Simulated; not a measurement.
## HfC (Fm-3m): optical mode 1 T1u, singlet against strain, fitted and tested on a withheld row

The database entry behind the starting cell differs from later determinations by our own check (about 0.2 % long), so it need not match the best structure at ambient conditions.

System: HfC (Fm-3m), 1 C and 1 Hf in the cell. From the study “HfC (Fm-3m): modes against uniaxial strain along [001]”.

Method: DFT PBEsol, scalar-relativistic, plane waves, PAW; PAW set soft_1. Settings shared by all rows: cutoff 420 eV, 16×16×16 k-mesh. These are harmonic frequencies at zero temperature: anharmonic shifts, linewidths and thermal expansion are left out. Spin-orbit coupling is left out, which can matter for the heavy elements here. The PAW files were made for PBE; the program adapts parts of them to the functional of the run, but their partial waves stay those of PBE, an approximation that was not tested in this session. Only the zone centre was solved, so an instability at another wavevector cannot show here.

Optical modes are counted from below at rest and tracked from member to member by their patterns, and modes that stay within 0.3 cm⁻¹ of each other stand once; labels, where given, are those at rest; the edges not held and the atoms are relaxed in each cell; all runs use 16×16×16 k points and Methfessel-Paxton smearing of 0.2 eV.

Results; the value marked ? is withheld:

| strain (%) | optical mode 1 T1u, singlet (cm⁻¹) |
| --- | --- |
| -4 | ? |
| -3 | 550.4 |
| -2 | 515.2 |
| -1 | 482.6 |
| 0 | 452.6 |
| 1 | 424.4 |
| 2 | 397.4 |
| 3 | 371.5 |
| 4 | 346.5 |

Q: Choose a law, fit it, and give the withheld optical mode 1 T1u, singlet (strain = -4 %).

**Law.** A mode that keeps its pattern shifts smoothly with strain, linearly at first; a cubic holds the slope and its change. In symbols, ω = c0 + c1 x + c2 x² + c3 x³, x in %, with optical mode 1 T1u, singlet in cm⁻¹.

**Fit.** Least squares on 8 rows gives c0 = 452.554, c1 = -29.16, c2 = 0.93864 and c3 = -0.070202.

| strain (%) | computed | fit | computed − fit |
| --- | --- | --- | --- |
| -3 | 550.4 | 550.38 | 0.02 |
| -2 | 515.2 | 515.19 | 0.01 |
| -1 | 482.6 | 482.72 | -0.12 |
| 0 | 452.6 | 452.55 | 0.05 |
| 1 | 424.4 | 424.26 | 0.14 |
| 2 | 397.4 | 397.43 | -0.03 |
| 3 | 371.5 | 371.63 | -0.13 |
| 4 | 346.5 | 346.44 | 0.06 |

At zero strain the mode shifts by -29.2 cm⁻¹, or -6.44 %, for each percent of strain.

**Prediction.** At strain = -4 % the law predicts 588.71 cm⁻¹. The computed value is 587.4 cm⁻¹, 1.31 below the prediction (0.2 % of it). The row lies beyond the fitted rows, so this is an extrapolation. The miss is 15 times the rms residual of the fit, 0.08.

Wall times in the study that this comes from, which may hold more runs than are used here (PBEsol, HfC, 2 atoms, k-mesh 16×16×16, cutoff 420 eV), all on 4 threads of Arm Neoverse V1, shared host:

| run | runs | wall time |
| --- | --- | --- |
| cell relaxation | 10 | 5.5 to 13 s each |
| DFPT phonons | 9 | 16 to 43 s each |

[Hosts, paths, dates, database ids (printed as entryN), source tags and the programs' standing remarks are cut or masked in the printed files.]
